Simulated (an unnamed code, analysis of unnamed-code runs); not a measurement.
# The complex V_Al-H in Al2O3 (R-3c) at charge 0, part 2 of 2

How does the lattice of Al2O3 (R-3c) respond to V_Al-H at charge 0, and which states lie at the filling edge? The model is a cell of 80 host atoms with 1 Al taken out and 1 H put in.

unnamed code; plane-wave PAW DFT, PBE; relaxation and single points of a defect supercell.

So far. Step 2 (Relaxing the atoms, PBE): Neighbours of the added atoms: H80: O48 0.98, O25 2.21, O19 2.30 Å.

## Step 3: Single point on the relaxed structure

Level of this step: plane-wave PAW DFT, PBE; single point of a neutral defect supercell on the structure relaxed with PBE; PAW set soft_1 (unnamed code).

This run also reports how far each state near the gap is spread, and the spin density at the nuclei.

q0_M2.point/input.yaml reads:

```yaml
crystal:
  checkpoint: "../q0_M2.relax_smeared.run"
  host: checkpoint
basis:
  ecutwfc: 420
  xc_grid: 2
hamiltonian:
  xc: pbe
  pseudopotentials: { kind: paw, paw: { folder: soft_1 } }
kpoints:
  mp_grid: { grid: [1, 1, 1] }
magnetization:
  spin_polarized: true
  initial_magnetization: 2
  spin_locking: { lock_magnetization: hard }
scf:
  occupations: { method: fermi_dirac, width: 0.01 }
  max_iter: 60
output:
  forces: true
  eigenvalues: true
  charged_corrections:
    epsilon: [3.29, 3.29, 3.26]
    static_epsilon: [9.66, 9.66, 11.75]
    defect_position: [0.426056, 0.426056, 0.426056]
  eigenstates: { localisation: true }
  populations: true
  efg: {}
  band_densities: [{ bands: [v1, v1] }, { bands: [c1, c1] }]
  write_density: true
  write_potential: true
  volumetric_format: npy
checkpoint:
  read: "../q0_M2.relax_smeared.run"
  write: "../q0_M2.point.run"
  compress: false
  write_wavefunctions: false
  write_every: 100000
```

The run is started by

```bash
$ dft run input.yaml --threads 4 --pin off --max-ram 11304MiB --backend cpu --events-out ev --progress --plain --runs-dir out
```

Numbers of over 12 decimals in the logs are rounded to 6 here.

Output:

```text
[...]
crystal.checkpoint: the structure is that of <dir>, a `relax` run, at its step 12: its result, under pbe at a charge of 0 e; 80 atoms read, 0 with a starting moment; crystal.structure_sha256 for this input is
[...]
Crystal: 80 atoms, lattice volume = 700.532 Å³
Basis set: ecut = 420 eV, 13721 PW (Γ), exchange–correlation on 144×144×144 points (8 copies of the dense FFT grid, shifted against one another)
Bands: 272, of which v1, the nominal top of the filled ones, is band 191 counted from 1 (190 counted from 0)
Symmetry: 1 space group operations
[...]
k-points: 1
[...]
Stability of the state it starts from, as read at its close in the collinear treatment: not read negative (Ritz values of 1 − χ₀K, real part plus size of imaginary part, from 1.0 to 1.2, by its mixing steps under no symmetry); [...]
Starting moments: Σ|m| = 2 μB on 80 of 80 sites; this step starts from the density that it was given
[...]
SCF iter   1: F=—  HF=-44026.272547 eV  |F-HF|=—  |Δ(HF+E_count)|=         —  Δρ=1.05e-6 (↑5.74e-7 ↓1.05e-6)  dr2=1.25e-8  dr2_m=1.43e-9  M=2.000 μB ∫|m|=2.159 μB  β_m=0.30  ethr=1.03e-11  ⟨swp⟩=4.0  Hψ=1292  notcnv=0
[...]
SCF iter   4: F=-44026.272547 eV  HF=-44026.272547 eV  |F-HF|=1.51e-9  |Δ(HF+E_count)|=  7.64e-10  Δρ=6.95e-7 (↑2.87e-7 ↓6.95e-7)  dr2=5.97e-9  dr2_m=7.18e-10  M=2.000 μB ∫|m|=2.159 μB  ethr=3.28e-12  ⟨swp⟩=7.0  Hψ=2375  notcnv=0
SCF 1 converged in 4 iterations: F = -44026.272547 eV  dr2 = 5.97e-9
[...]
SCF converged after 4 iterations
[...]
Magnetization: 2.0000 μB (192.0000 up, 190.0000 down)
Absolute magnetization: 2.1604 μB (∫|ρ↑−ρ↓|, with the PAW one-centre terms)
[...]
Per-site moments (μB) at R_I (Å): [(-0.0017356, 0.782563), (-0.000135701, 0.770284), (-5.829020710594867e-5, 0.769806), [... 77 left out ...]
Free energy (F): -44026.272547 eV
[...]
Internal energy: -44026.267390 eV  (E = F + TS)
E sigma→0 (E₀):  -44026.269969 eV
Entropy (-TS):   -0.005157 eV (-0.064 meV/atom)
Fermi energy:    7.396536 (↑ 10.075181, ↓ 7.396536) eV
[...]
--- Forces (eV/Å), atoms counted from 1 ---
  atom   1  Al     0.00228501    -0.00154552     0.00400470
  atom   2  Al    -0.00009921    -0.00082247    -0.00065323
  [... 14 atoms left out ...]
  atom  17  O      0.00062099     0.00075874    -0.00100265
  [... 1 atom left out ...]
  atom  19  O      0.00087886    -0.00029406    -0.00071270
  [... 4 atoms left out ...]
  atom  24  O      0.00090774     0.00010941     0.00022121
  atom  25  O      0.00058051     0.00066119    -0.00144067
  [... 6 atoms left out ...]
  atom  32  Al    -0.00189291     0.00078174    -0.00027458
  [... 13 atoms left out ...]
  atom  46  O     -0.00195140    -0.00051924    -0.00124605
  [... 1 atom left out ...]
  atom  48  O     -0.00609491    -0.00039506    -0.00119630
  [... 13 atoms left out ...]
  atom  62  Al    -0.00273467     0.00093862     0.00256190
  [... 17 atoms left out ...]
  atom  80  H      0.00685688     0.00055496     0.00437200
  max |Σ_I F_I| component: 2.10e-5 eV/Å
--- PAW observables at the nuclei: V_zz in 10²¹ V/m², potentials from the cell's mean, atoms counted from 1 ---
  atom   1  Al V_zz =    +0.398339   η = 0.2954   by run symmetry: allowed
            electrostatic potential = -1230.865358 V   contact ρ = 10122.893986 e/Å³   contact ρ_s (e/Å³): all electrons -0.096393, valence -0.097672
  [... 30 lines on atoms farther from the defect left out ...]
  atom  17  O  V_zz =    +2.166754   η = 0.1846   by run symmetry: allowed
[...]
atom  19  O  V_zz =    +5.546257   η = 0.7466   by run symmetry: allowed
[...]
atom  24  O  V_zz =    +3.633814   η = 0.7024   by run symmetry: allowed
[...]
atom  25  O  V_zz =    +5.299031   η = 0.8045   by run symmetry: allowed
[...]
atom  32  Al V_zz =    -0.584647   η = 0.9527   by run symmetry: allowed
[...]
atom  46  O  V_zz =    +2.407479   η = 0.9224   by run symmetry: allowed
[...]
atom  48  O  V_zz =    +9.998050   η = 0.4782   by run symmetry: allowed
[...]
atom  62  Al V_zz =    +0.700752   η = 0.7566   by run symmetry: allowed
[...]
atom  80  H  V_zz =    +3.590459   η = 0.0392   by run symmetry: allowed
[...]
--- Band table (eV) ---
[...]
--- Löwdin populations: 80 sites ---
  site symbol       q [e]    m [muB]
     0     Al      1.7287    -0.0112
     1     Al      1.7257    -0.0010
  [... 14 atoms left out ...]
    16      O      6.7475     0.1808
  [... 1 atom left out ...]
    18      O      6.6783     0.3421
  [... 4 atoms left out ...]
    23      O      6.6813     0.3060
    24      O      6.6921     0.3157
  [... 6 atoms left out ...]
    31     Al      1.7147    -0.0125
  [... 13 atoms left out ...]
    45      O      6.7344     0.2116
  [... 1 atom left out ...]
    47      O      6.6617     0.0094
  [... 13 atoms left out ...]
    61     Al      1.7178    -0.0091
  [... 17 atoms left out ...]
    79      H      0.5887    -0.0026
  spilling = 0.007519 (of n_electrons = 382.000000)
--- Band densities, each state counted as filled ---
  window                                       electrons  max residual (eV)  cut levels
  bands: [v1, v1]                    1.000000 + 1.000000             2.3e-8           0
  bands: [c1, c1]                    1.000000 + 1.000000             1.6e-5           0
```

It took 20 s on 4 threads of Arm Neoverse V1, shared host; peak memory 1.3 GiB; 76 s of CPU time.

From eigenstates.tsv, first k-point; energies on the run's zero. The participation number counts the atoms that a state is spread over, of 80; bands count from 0.

| spin | band | energy (eV) | occupation | participation | largest share on | share |
| --- | --- | --- | --- | --- | --- | --- |
| down | 184 | 6.951 | 1.00 | 30.5 | O5 | 0.07 |
| down | 185 | 6.966 | 1.00 | 32.4 | O9 | 0.09 |
| down | 186 | 7.003 | 1.00 | 38.0 | O74 | 0.06 |
| down | 187 | 7.133 | 1.00 | 16.7 | O25 | 0.16 |
| down | 188 | 7.343 | 0.99 | 9.8 | O46 | 0.27 |
| down | 189 | 7.370 | 0.94 | 7.0 | O17 | 0.30 |
| down | 190 | 7.423 | 0.07 | 9.4 | O24 | 0.27 |
| down | 191 | 7.517 | 0.00 | 7.9 | O19 | 0.24 |
| down | 192 | 13.039 | 0.00 | 79.4 | Al53 | 0.01 |
| down | 193 | 15.489 | 0.00 | 65.2 | H80 | 0.05 |
| down | 194 | 15.533 | 0.00 | 71.5 | O56 | 0.02 |
| up | 186 | 6.897 | 1.00 | 24.8 | O9 | 0.08 |
| up | 187 | 6.939 | 1.00 | 25.2 | O17 | 0.13 |
| up | 188 | 7.003 | 1.00 | 24.8 | O25 | 0.10 |
| up | 189 | 7.056 | 1.00 | 41.1 | O24 | 0.05 |
| up | 190 | 7.104 | 1.00 | 15.9 | O46 | 0.20 |
| up | 191 | 7.131 | 1.00 | 14.7 | O17 | 0.22 |
| up | 192 | 13.018 | 0.00 | 79.5 | H80 | 0.01 |
| up | 193 | 15.459 | 0.00 | 60.7 | H80 | 0.06 |
| up | 194 | 15.511 | 0.00 | 69.7 | O56 | 0.02 |
| up | 195 | 16.011 | 0.00 | 28.6 | H80 | 0.15 |
| up | 196 | 16.186 | 0.00 | 59.0 | Al72 | 0.04 |

Under PBE at the zone centre alone, the highest filled state is spin down, spread over 7 of 80 atoms, and the lowest empty one, 0.05 eV above it, is spin down, spread over 9 of 80 atoms.

Valence electrons by atom (Löwdin), nearest atoms first, with the excess over far atoms of the same element, which can also hold differences between inequivalent host sites (the log counts sites from 0):

| atom | distance from the centre (Å) | electrons | excess |
| --- | --- | --- | --- |
| H80 | 1.06 | 0.589 | - |
| O48 | 1.91 | 6.662 | -0.123 |
| O25 | 2.00 | 6.692 | -0.093 |
| O19 | 2.01 | 6.678 | -0.107 |
| O17 | 2.12 | 6.748 | -0.037 |
| O46 | 2.13 | 6.734 | -0.051 |
| O24 | 2.15 | 6.681 | -0.104 |
| Al1 | 2.54 | 1.729 | 0.003 |

The largest moments in the atoms' spheres: O19 0.28, O25 0.25, O24 0.24, O46 0.17, O17 0.14, O78 0.08 μB.

Contact couplings A = (2/3) μ0 ge μB gN μN ρs / (2S h), for each element's most abundant magnetic isotope:

| atom | isotope | distance from the centre (Å) | contact spin density (e/Å³) | A (MHz) |
| --- | --- | --- | --- | --- |
| O19 | 17O | 2.01 | 0.258 | -11.6 |
| O25 | 17O | 2.00 | 0.243 | -10.9 |
| Al32 | 27Al | 2.74 | -0.108 | -9.3 |
| Al1 | 27Al | 2.54 | -0.0964 | -8.3 |
| Al62 | 27Al | 2.73 | -0.0789 | -6.8 |
| O24 | 17O | 2.15 | 0.148 | -6.6 |
| Al23 | 27Al | 3.58 | -0.0734 | -6.3 |
| Al70 | 27Al | 5.79 | -0.0721 | -6.2 |
| Al10 | 27Al | 3.26 | -0.0640 | -5.5 |
| O46 | 17O | 2.13 | 0.121 | -5.4 |

Spin density in the ac plane at fractional y = 0.426, through the centre, with atoms of O and Al and H within 0.45 Å of it.

Values in units of 1e-2 e/Å³, 13 rows by 16 columns, each cell a mean:
```
 0.0  0.0  0.0  0.0  0.0  0.0  0.0  0.0  0.0  0.0  0.0  0.0  0.0  0.0  0.0  0.0
 0.0  0.0  0.0  0.0  0.2  0.0  0.0  0.0  0.0  0.0  0.0  0.0  0.0  0.0  0.0  0.0
 0.0 -0.1  0.2  0.7  0.1  0.0  0.0  0.0  0.0  0.0  0.0  0.0  0.0  0.0  0.0  0.1
 0.5  0.0  0.6  5.3  3.1 -0.2  0.0  0.8  0.5  0.1  0.0  0.0  0.1  0.0  0.1  0.6
 0.1  0.1  0.0  0.9  8.0  9.7  0.8  0.2  0.6  0.0  0.0  0.0  0.1  0.1  0.0  0.0
 0.0  0.0 -0.1 -0.1  1.5  6.7  2.2  0.1  0.0  0.0  0.0  0.0  0.0  0.0  0.0  0.0
 0.0  0.0  0.1 -0.1  0.0  0.1  0.2  0.0 -0.1  0.0  0.0  0.0  0.0  0.0  0.0  0.0
 0.0  0.0  0.3  0.7  0.1  0.4  0.0 -0.1 -0.1  0.0  0.0  0.1  0.0  0.0  0.0  0.0
 0.0  0.0  0.0  0.2 -0.1  0.0  0.1  0.2  0.0  0.0  0.0  0.0  0.0  0.0  0.0  0.0
 0.2  0.0  0.0  0.0 -0.1 -0.2 -0.1  1.1  2.5  0.3  0.0  0.1  0.0  0.0  0.0  0.0
 0.2  0.2  0.0  0.4  0.7  0.9  0.2  3.2  4.7  1.1  0.0  0.3  0.6  0.0  0.0  0.1
 0.0  0.0  0.0  0.3  1.5  0.8  0.2  0.5  2.6  0.6  0.0  0.0  0.6  0.1  0.1  0.0
 0.0  0.0  0.0  0.0  0.0  0.0  0.0  0.0  0.0  0.1  0.0  0.0  0.0  0.0  0.0  0.0
```
Columns run along a (10.4 Å), rows up along c (10.4 Å). Atoms in or near the plane, at fractional coordinates: O at (0.03, 0.22), O at (0.28, 0.13), Al at (0.43, 0.93), O at (0.03, 0.72), O at (0.26, 0.64), Al at (0.93, 0.43), O at (0.53, 0.21), O at (0.78, 0.13), Al at (0.92, 0.92), O at (0.53, 0.72), O at (0.78, 0.62), H at (0.53, 0.45).

Electrostatic potential energy in the ac plane at fractional y = 0.426, through the centre, with atoms of O and Al and H within 0.45 Å of it. With pseudopotentials it is smooth inside the atoms' cores, unlike the true potential.

Ten even steps from '0' (-23 eV) to '9' (14 eV), each cell a mean:
```
89999999854775689999998746865
58999988874798479999988855996
47899887886578558999877875687
46899876678754457998766687654
78899875457887778999864468876
58999986556885478999875457873
03899964567883016899976667871
00589950048898202789940168995
75688884007999855788971017999
99888898647999999888886216999
99998899999999999998898767899
99999999999999899999998754468
79999999999998678999998746865
58999988999999647999988865997
46899877899999988899877875577
46899875578999999998866687654
77899975457899999999864468877
58999987545888799999875457874
03799987667884027999976667871
10589972048897102789940168896
75688884005999844788961017999
99888898414899998888886216999
99998888876789999998898767899
99999999864457999999998754568
```
Columns run along a (10.4 Å; values clipped at the 3rd and 97th percentile), rows up along c (10.4 Å). Atoms in or near the plane, at fractional coordinates: O at (0.03, 0.22), O at (0.28, 0.13), Al at (0.43, 0.93), O at (0.03, 0.72), O at (0.26, 0.64), Al at (0.93, 0.43), O at (0.53, 0.21), O at (0.78, 0.13), Al at (0.92, 0.92), O at (0.53, 0.72), O at (0.78, 0.62), H at (0.53, 0.45).

Valence density in the ac plane at fractional y = 0.426, through the centre, with atoms of O and Al and H within 0.45 Å of it. It is the smooth field of the valence electrons, not physical close to the nuclei.

Ten steps, logarithmic in the rise over the least value, from '_' (0.0 e/Å³) to '@' (4.4 e/Å³), each cell a mean:
```
::::::..::--======--::....::::::::..::--======----::..::::
------::::--++++++==--..__..::----::::--==++++++--::..__::
::----::::--==++++++==--....::----::::::==++**++==--::....
::::::::::::--==++====--------::::::::::::==++++==--------
==--::..::::------------==++++--::....::::----------==++++
##++--::::--==++==----==++####**==::..::--====------==**##
@@%%++----==**####++----++##@@@@##==::--++******==--==**%%
@@@@##==--==##@@@@##++----**%%@@%%**----++##@@%%**==--==##
**##**++----++%%@@%%**==::--++####**==::==**@@@@%%**--::==
--======--::--++**##**==::..::--====--::::==**%%%%**==::..
....::::::::..::--====--::..__....::::::::::--++****==::..
........::::::..............::........::----::--====----::
::::::::::--==--::..______::----::..::--======----::....::
------::::==++++==::______..--====::::--==++++++--::..__..
::----::::--++++++==::______..------::::==++**++==--::....
::::::::::::--==++==--............::::::::==++++==--------
==--::....::::----------------::........::----------==++++
##++--....--======------++****++--....::--====------==**##
@@%%++--::--++****++----++##%%%%**--::--++******==--==**%%
@@@@##==--==**%%@@##++--==**%%@@%%++----++##@@%%**==--==##
**##**++----++%%@@@@##==::--**####**==--==**@@@@%%**--::==
::======--::--++##%%##++--::::==++++==::::==**%%%%**==::..
....::::::::::--==****++--::....::::::::::::--++****==::..
........::----------====--::........::::----::--====----::
```
Columns run along a (10.4 Å), rows up along c (10.4 Å). Atoms in or near the plane, at fractional coordinates: O at (0.03, 0.22), O at (0.28, 0.13), Al at (0.43, 0.93), O at (0.03, 0.72), O at (0.26, 0.64), Al at (0.93, 0.43), O at (0.53, 0.21), O at (0.78, 0.13), Al at (0.92, 0.92), O at (0.53, 0.72), O at (0.78, 0.62), H at (0.53, 0.45).

From the caveats of place-levels on the PBE run of this state at the zone centre alone, each cut to its opening words:

- charge 0 (2 μB): its only k-point is the zone centre, where a defect's energies can be off by tenths of an eV or more

## Step 4: Results

```json
{"charge": "0", "total moment": "2.00 μB, locked in the input", "energy gained in the first finished relaxation of this state as set up": "2.77 eV, from the start as set up", "largest displacement from the places given at the start": "0.38 Å", "atoms nearest to the centre": "H 1.06, O 1.91, O 2.00, O 2.01, O 2.12, O 2.13, O 2.15 Å", "highest filled state at the first k-point": "spin down, spread over 7 of 80 atoms", "lowest empty state at the first k-point": "0.05 eV above it, spin down, spread over 9 of 80 atoms", "largest moment in an atom's sphere": "0.28 μB on O19; 1 other comes within a tenth of that", "largest contact hyperfine coupling": "-11.6 MHz (17O, O19)"}
```

**Reading.** At charge 0 the cell relaxes by 2.77 eV from its start (a figure that depends in part on that start) in its first finished relaxation; after the last one (PBE) atoms stand up to 0.38 Å from the places given at the start; at the first k-point the highest filled state is spread over 7 of 80 atoms and the lowest empty one lies 0.05 eV above it. place-levels (PBE) holds charge 0 at 2 μB (lowest) and 0 μB (0.20 eV over the lowest), and puts (0/−1) at 0.61 eV above the valence top, with a gap of 5.85 eV. The energy fell by 2.769 eV from the randomly displaced start; against the sites as typed, H80 ends farthest off, by 0.38 Å, once the mean shift is taken out. Limits: sampling at the zone centre alone can move energies of charged and open-shell states by tenths of an eV or more in cells of this size; PBE makes the gap too small and tends to spread out bound carriers.

[Logs are printed without paths, hosts, clocks, repeated set-up lines and the standing remarks that a program may print on its own settings, such as how far it seeks lower states.]

[Hosts, paths, dates, database ids (printed as entryN), source tags and the programs' standing remarks are cut or masked in the printed files.]

[A defect's name tells the site on which it was built; relaxed atoms can leave that site.]

[For some hosts the program warned that the k-mesh of the response run may be too coarse for force constants and the static dielectric constant; such warnings are not shown here.]
